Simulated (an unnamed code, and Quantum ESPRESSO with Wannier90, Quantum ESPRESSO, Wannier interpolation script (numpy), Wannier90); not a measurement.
# In: Hall conductivities by two programs

The same cell of In goes through two programs. Which numbers are robust?

Program: unnamed code, and Quantum ESPRESSO with Wannier90. Level of theory: PBE, plane waves, spinors with spin–orbit coupling; Wannier interpolation. Results are calculated unless marked as measured.

Most raw output is cut from this account.

**1. Set-up**

It takes space group I4/mmm (No. 139, tetragonal). Conventional cell: a = 3.251 Å, b = 3.251 Å, c = 4.947 Å, α = 90.00°, β = 90.00°, γ = 90.00°. In has 12 In at 3.25 to 3.38 Å nearest.

The cell is taken from the Crystallography Open Database. 

**2. The state with spin–orbit coupling, the unnamed code**

Without spin–orbit coupling the spin Hall conductivity of a non-magnetic crystal vanishes, so the run uses two-component states. It also sets the energy scale for the windows of the Wannier step. A path through the zone is solved too, as a test for the model.

Input file input.yaml:

```yaml
crystal:
  lattice:
    - [-1.62547, 1.62547, 2.4737]
    - [1.62547, -1.62547, 2.4737]
    - [1.62547, 1.62547, -2.4737]
  atoms:
    - { symbol: In, position: [0.0, 0.0, 0.0] }
kpoints:
  mp_grid: { grid: [9, 9, 9] }
  band_path:
    path:
      - [0.0, 0.0, 0.0]
      - [0.0, 0.0, 0.5]
      - [0.25, 0.25, 0.25]
      - [0.0, 0.5, 0.0]
      - [0.0, 0.0, 0.0]
      - [0.5, 0.5, -0.5]
    npoints: 15
scf:
  occupations: { method: fermi_dirac, width: 0.05 }
  n_extra_bands: 7
  max_iter: 120
hamiltonian:
  xc: pbe
  pseudopotentials: { kind: nc_fr }
magnetization:
  noncollinear: true
  spin_orbit: true
basis:
  ecutwfc: 760.0
output:
  write_bands: true
  eigenvalues: true
checkpoint:
  write: ck
```

Run with:

```console
> dft run input.yaml --threads 2 --pin off --max-ram 6144MiB --backend cpu --events-out ev --progress --plain --runs-dir out
```

Elapsed: 10 s, on 2 threads of Arm Neoverse V2, shared host; peak memory 0.39 GiB; 20 s of CPU time.

This step gave:

* Fermi energy: 10.62 eV

The run, held to time reversal, converged; its Fermi energy lies at 10.62 eV on this program's zero.

The cutoff lies under the one recommended for these potentials, to save time; total energies need not be converged at it.

**3. The Wannier set**

Hall sums need up to millions of k-points, far too many to solve directly. Wannier functions carry the Hamiltonian from a coarse mesh to any point. States in the frozen window are kept exactly on the mesh, and the wide outer window gives the s and p orbitals states to project on.

Trial orbitals: In 5s and In 5p (8 spinor functions). The windows are counted from the Fermi energy of the run before: outer to 16.0 eV above it, frozen to 1.3 eV.

input.yaml, the sections that differ from step 2:

```yaml
kpoints:
  mp_grid: { grid: [9, 9, 9] }
checkpoint:
  read: ck
  post_process_only: true
output:
  wannier:
    kmesh: [6, 6, 6]
    projections: [{ species: In, l: s, shell: 5 }, { species: In, l: p, shell: 5 }]
    seedname: w
    disentanglement:
      window: [0.86, 26.64]
      frozen_window: [0.86, 11.95]
      conv_tol: 1.0e-07
      mix: 1.0
    minimise: true
    conv_tol: 1.0e-05
    max_iter: 1500
    write_tb: true
# crystal, scf, hamiltonian, magnetization, basis: as in step 2
```

Wall time 29 s (2 threads); peak memory 0.57 GiB.

Numbers from this step:

```yaml
gauge_invariant_spread: 13.07 Å²
total_spread: 17.06 Å²
line_searches_of_the_spread: 37
subspace_iterations: 19
mean_miss_of_frozen_states_between_mesh_points: 0.03591 eV
```

The run warns that some states missed the solver's threshold; the test on the path below shows whether that reached the model.

**4. Interpolation on dense meshes**

The spin Berry curvature peaks sharply where spin–orbit coupling splits states near the Fermi energy, so the sum is repeated on finer meshes, and a temperature smooths the occupation step.

A script picks the subspace from the projections, lowers the spread by a short descent, and takes spin and orbital operators from the orthonormalised projections. Pairs of states closer than 0.02 eV are damped in the spin and orbital sums (the key broadening serves the optics alone). Meshes are rounded to multiples of the Wannier mesh, and the results are averaged over the point group, which imposes its zeros and equalities. The tops of the windows are set anew from the energies on the Wannier mesh. 

Input file berry.in:

```
seed = w
model = projections
fermi_energy = 10.61557
temperature = 300
threads = 2
electrons = 3
meshes = 36 36 36  84 84 84  120 120 120
reduce_mesh = true
outer_window = 0.86 26.61
frozen_window = 0.86 12.01
subspace_iterations = 15
spread_steps = 150
start = atomic
broadening = 0.1
bands_file = bands.tsv
path = 0 0 0  -0 0 0.5  0.25 0.25 0.25  0 0.5 -0  0 0 0  0.5 0.5 -0.5
check_window = 1.39
```

Run with:

```console
> python berry.py berry.in
```

It took 15 s on 2 threads; peak memory 0.2 GiB; 27 s of CPU time.

The model follows the run's bands within 1.39 eV of the Fermi energy to 23 meV r.m.s. and 61 meV at worst, inside the 50 and 400 meV that were set as limits.

On the meshes from coarse to fine the spin Hall component z:xy at 300 K reads -112, -120 and -120 (hbar/e) S/cm. The last step changes it by under 1 %, so at the Fermi energy the sum has settled for this model.

T = 300 K, mesh [120, 120, 120]; the frozen window ends at +1.4 eV, and values beyond are untested. Spin Hall conductivity against shift of the Fermi energy, zero at the neutral filling; values in (hbar/e) S/cm:

```
shift of the Fermi energy (eV)   z:xy   x:yz   y:zx
                         -1.50    110   -4.7   -5.3
                         -1.40   21.7  -17.5  -18.8
                         -1.35   10.8  -19.5  -20.7
                         -1.25    1.6  -24.2  -25.3
                         -1.20   -0.2  -28.2  -29.3
                         -1.10   -2.5  -41.9  -42.9
                         -1.00   -4.6  -67.5  -68.6
                         -0.95   -5.4  -87.9  -89.2
                         -0.85   -7.1   -148   -150
                         -0.75   -9.3   -215   -218
                         -0.70  -10.7   -242   -245
                         -0.60  -14.6   -262   -266
                         -0.55  -17.1   -263   -267
                         -0.45  -23.5   -264   -269
                         -0.35  -32.4   -274   -279
                         -0.30  -38.4   -284   -287
                         -0.20  -63.5   -290   -292
                         -0.10    -95   -273   -272
                         -0.05   -108   -261   -257
                          0.00   -120   -247   -242
                          0.05   -130   -228   -222
                          0.10   -132   -205   -198
                          0.20   -109   -163   -153
                          0.30  -86.2   -132   -124
                          0.35  -78.7   -121   -113
                          0.45  -67.5   -104  -97.5
                          0.55  -59.6  -91.9  -86.9
                          0.60  -56.6  -87.1  -82.7
                          0.70  -51.6  -79.4  -76.1
                          0.75  -49.3  -76.2  -73.5
                          0.85  -45.1    -71  -69.2
                          0.95    -42  -66.9    -66
                          1.00  -40.4  -65.2  -64.7
                          1.10  -37.3  -62.4  -62.6
                          1.20  -34.1    -60    -61
                          1.25  -32.5    -59  -60.2
                          1.35  -29.3  -57.2  -59.1
                          1.40  -27.5  -56.6  -58.8
                          1.50    -24  -55.4  -58.2
```

**5. Self-consistent run, Quantum ESPRESSO**

The second program starts from the same cell.

Input file scf.in:

```
&control
  calculation = 'scf', prefix = 'w', outdir = './tmp', pseudo_dir = './pseudo'
/
&system
  ibrav = 0, nat = 1, ntyp = 1
  ecutwfc = 48
  occupations = 'smearing', smearing = 'fd', degauss = 0.003675
  nbnd = 21
  noncolin = .true., lspinorb = .true.
/
&electrons
  conv_thr = 1e-09, mixing_beta = 0.2, mixing_mode = 'plain', electron_maxstep = 100
/
CELL_PARAMETERS angstrom
 -1.62547000 1.62547000 2.47370000
 1.62547000 -1.62547000 2.47370000
 1.62547000 1.62547000 -2.47370000
ATOMIC_SPECIES
 In 1.0 In.upf
ATOMIC_POSITIONS crystal
 In 0.00000000 0.00000000 0.00000000
K_POINTS automatic
 9 9 9 0 0 0
```

Run with:

```console
> OMP_NUM_THREADS=1 mpirun -n 2 pw.x -nk 2 -in scf.in > scf.out
```

Numbers from this step:

- Fermi energy: 10.62 eV

The run, held to time reversal, converged; its Fermi energy lies at 10.62 eV on this program's zero.

**6. Non-self-consistent run**

This interface needs every point of a uniform mesh, without symmetry, and many empty states for the outer window.

Input file nscf.in:

```
&control
  calculation = 'nscf', prefix = 'w', outdir = './tmp', pseudo_dir = './pseudo', verbosity = 'low'
/
&system
  ibrav = 0, nat = 1, ntyp = 1
  ecutwfc = 48
  occupations = 'smearing', smearing = 'fd', degauss = 0.003675
  nbnd = 24
  noncolin = .true., lspinorb = .true.
  nosym = .true., noinv = .true.
/
&electrons
  conv_thr = 1e-09, mixing_beta = 0.2, mixing_mode = 'plain', electron_maxstep = 100, diago_full_acc = .true.
/
CELL_PARAMETERS angstrom
 -1.62547000 1.62547000 2.47370000
 1.62547000 -1.62547000 2.47370000
 1.62547000 1.62547000 -2.47370000
ATOMIC_SPECIES
 In 1.0 In.upf
ATOMIC_POSITIONS crystal
 In 0.00000000 0.00000000 0.00000000
K_POINTS crystal
216
 0.0000000000 0.0000000000 0.0000000000 0.00462963
 0.0000000000 0.0000000000 0.1666666667 0.00462963
 0.0000000000 0.0000000000 0.3333333333 0.00462963
 ... (the rest of the uniform mesh)
```

Run with:

```console
> OMP_NUM_THREADS=1 mpirun -n 2 pw.x -nk 2 -in nscf.in > nscf.out
```

**7. Overlaps, projections and spin matrices**

Overlaps between neighbouring points give spreads and the position operator; the spin matrices serve the spin current.

Input file pw2wan.in:

```
&inputpp
  outdir = './tmp', prefix = 'w', seedname = 'w'
  write_mmn = .true., write_amn = .true., write_spn = .true., spn_formatted = .true.
/
```

Run with:

```console
> OMP_NUM_THREADS=1 mpirun -n 2 pw2wannier90.x -in pw2wan.in > pw2wannier90.out
```

**8. Wannier90**

Wannier90 first disentangles the subspace, then fixes the gauge.

Input file w.win:

```
num_wann = 8
num_bands = 14
exclude_bands = 1-10
dis_win_max = 23.77
dis_froz_max = 12.02
dis_num_iter = 200
dis_conv_tol = 1e-7
dis_mix_ratio = 0.8
num_iter = 200
conv_tol = 1e-6
conv_window = 4
num_print_cycles = 50
guiding_centres = true
spinors = true
spn_formatted = true
write_u_matrices = true
begin projections
f=0.000000,0.000000,0.000000:s;p
end projections
begin unit_cell_cart
ang
 -1.62547000 1.62547000 2.47370000
 1.62547000 -1.62547000 2.47370000
 1.62547000 1.62547000 -2.47370000
end unit_cell_cart
begin atoms_frac
In 0.00000000 0.00000000 0.00000000
end atoms_frac
mp_grid = 6 6 6
begin kpoints
 0.0000000000 0.0000000000 0.0000000000
 0.0000000000 0.0000000000 0.1666666667
 0.0000000000 0.0000000000 0.3333333333
 ... (the rest of the uniform mesh)
end kpoints
```

Run with:

```console
> OMP_NUM_THREADS=1 mpirun -n 2 wannier90.x w > wannier90.out
```

This step gave:

| Property | Result |
| --- | --- |
| gauge-invariant spread | 13.84 Å² |
| diagonal spread | 3.64e-4 Å² |
| off-diagonal spread | 7.373 Å² |
| total spread | 21.21 Å² |

Interpolated by postw90 (geninterp) along a path through the zone, the model misses the run's bands near the Fermi energy by 29 meV r.m.s. (58 meV at most).

**9. Interpolation on dense meshes**

The same sums are made on Wannier90's model.

A script takes Wannier90's subspace and gauge as they are, with no iterations of its own, and reads the exact spin matrices. Pairs of states closer than 0.02 eV are damped in the spin and orbital sums (the key broadening serves the optics alone). Meshes are rounded to multiples of the Wannier mesh, and the results are averaged over the point group, which imposes its zeros and equalities. 

Input file berry.in:

```
seed = w
model = wannier90
reduce_mesh = true
fermi_energy = 10.62169
temperature = 300
threads = 2
electrons = 3
meshes = 36 36 36  84 84 84  120 120 120
outer_window = 0.81 23.77
frozen_window = 0.81 12.02
broadening = 0.05
```

Run with:

```console
> python berry.py berry.in
```

Run time: 14 s. Hardware: 2 threads; peak memory 0.1 GiB.

The model follows the run's bands within 1.4 eV of the Fermi energy to 29 meV r.m.s. and 58 meV at worst, inside the 50 and 400 meV that were set as limits.

On the meshes from coarse to fine the spin Hall component z:xy at 300 K reads -116, -125 and -124 (hbar/e) S/cm. The last step changes it by about 1 %, so at the Fermi energy the sum has settled for this model.

**10. Side by side**

Potentials: norm-conserving in the unnamed code, norm-conserving in Quantum ESPRESSO (the same PseudoDojo files). Cutoffs 760 and 653.1 eV, self-consistent meshes 9×9×9 and 9×9×9, smearing 0.05 and 0.05 eV.

```
                                              quantity  unnamed  Quantum ESPRESSO
                spin Hall conductivity ((hbar/e) S/cm)     -120              -124
miss along the path near the Fermi energy, r.m.s. (eV)  0.02303            0.0288
```

The runs together, line y:zx. Spin Hall conductivity, y:zx against shift of the Fermi energy, zero at the neutral filling; values in (hbar/e) S/cm:

```
shift of the Fermi energy (eV)  unnamed  Quantum ESPRESSO
                         -1.50    -5.3             -19.8
                         -1.40   -18.8             -23.7
                         -1.30   -22.6             -25.4
                         -1.20   -29.3             -30.1
                         -1.10   -42.9             -41.7
                         -1.00   -68.6             -64.5
                         -0.90    -117              -109
                         -0.80    -185              -179
                         -0.65    -262              -266
                         -0.55    -267              -274
                         -0.45    -269              -274
                         -0.35    -279              -282
                         -0.25    -293              -286
                         -0.15    -284              -260
                         -0.05    -257              -224
                          0.00    -242              -201
                          0.05    -222              -175
                          0.15    -174              -132
                          0.25    -137              -103
                          0.35    -113               -83
                          0.45   -97.5             -69.6
                          0.55   -86.9             -60.4
                          0.65   -79.1             -53.9
                          0.80   -71.2             -47.9
                          0.90   -67.5             -45.5
                          1.00   -64.7             -44.1
                          1.10   -62.6             -43.4
                          1.20     -61             -43.4
                          1.30   -59.7             -43.9
                          1.40   -58.8             -44.8
                          1.50   -58.2               -46
```

**11. Size in conductance quanta**

The volume an atom is 26.14 Å³, and its cube root, d = 2.97 Å, serves as a length scale. One conductance quantum over that length gives (e²/h)/d = 3.874×10⁻⁵ S / 2.97×10⁻⁸ cm = 1304 S/cm. The computed -124 (ħ/e) × S/cm is -0.10 of that. For a sample with a resistivity of 50 μΩ cm (σ = 2×10⁴ S/cm, a value assumed for the example) the spin Hall angle, θ = (2e/ħ) σ_s/σ, would be 2 × -124/20000 = -1.2 %; authors who leave out the factor 2 quote half of that.

**12. Results**

| Property | Result |
| --- | --- |
| spin Hall conductivity, the unnamed code | -120 (hbar/e) S/cm |
| spin Hall conductivity, Quantum ESPRESSO | -124 (hbar/e) S/cm |

**Reading.** The spin Hall conductivities, -120 and -124, differ by 3.2 % of the larger. Over the scan the two curves (y:zx) lie furthest apart at a shift of 0.05 eV (-222 against -175), which is 16 % of the larger curve's peak. Both models are summed by one script on like meshes, so this tests the states and the Wannier functions, not the sum. The spin operators differ too: projected for the unnamed code, exact for Quantum ESPRESSO. postw90, at 0 K, on coarse meshes and at the typed Fermi energy, gives a spin Hall component z:xy of -117 on 48×48×48; sums at 0 K on such meshes scatter, so these are rough checks. Only the intrinsic part is computed; wherever there are carriers, scattering adds side-jump and skew parts of either sign.

[Logs and program files are shortened in this print: banners, set-up blocks, solver, clock and traceback lines can be left out without a mark of their own.]

[Logs are printed without paths, hosts, clocks, repeated set-up lines and the standing remarks that a program may print on its own settings, such as how far it seeks lower states.]

[Hosts, paths, dates, database ids (printed as entryN), source tags and the programs' standing remarks are cut or masked in the printed files.]

[Where a cell is said to come from a database of computed structures, the database is the Materials Project.]

[Lattice constants of own cells that a recipe calls measured were typed without a cited source.]

[This study's Quantum ESPRESSO runs used version 7.5.]
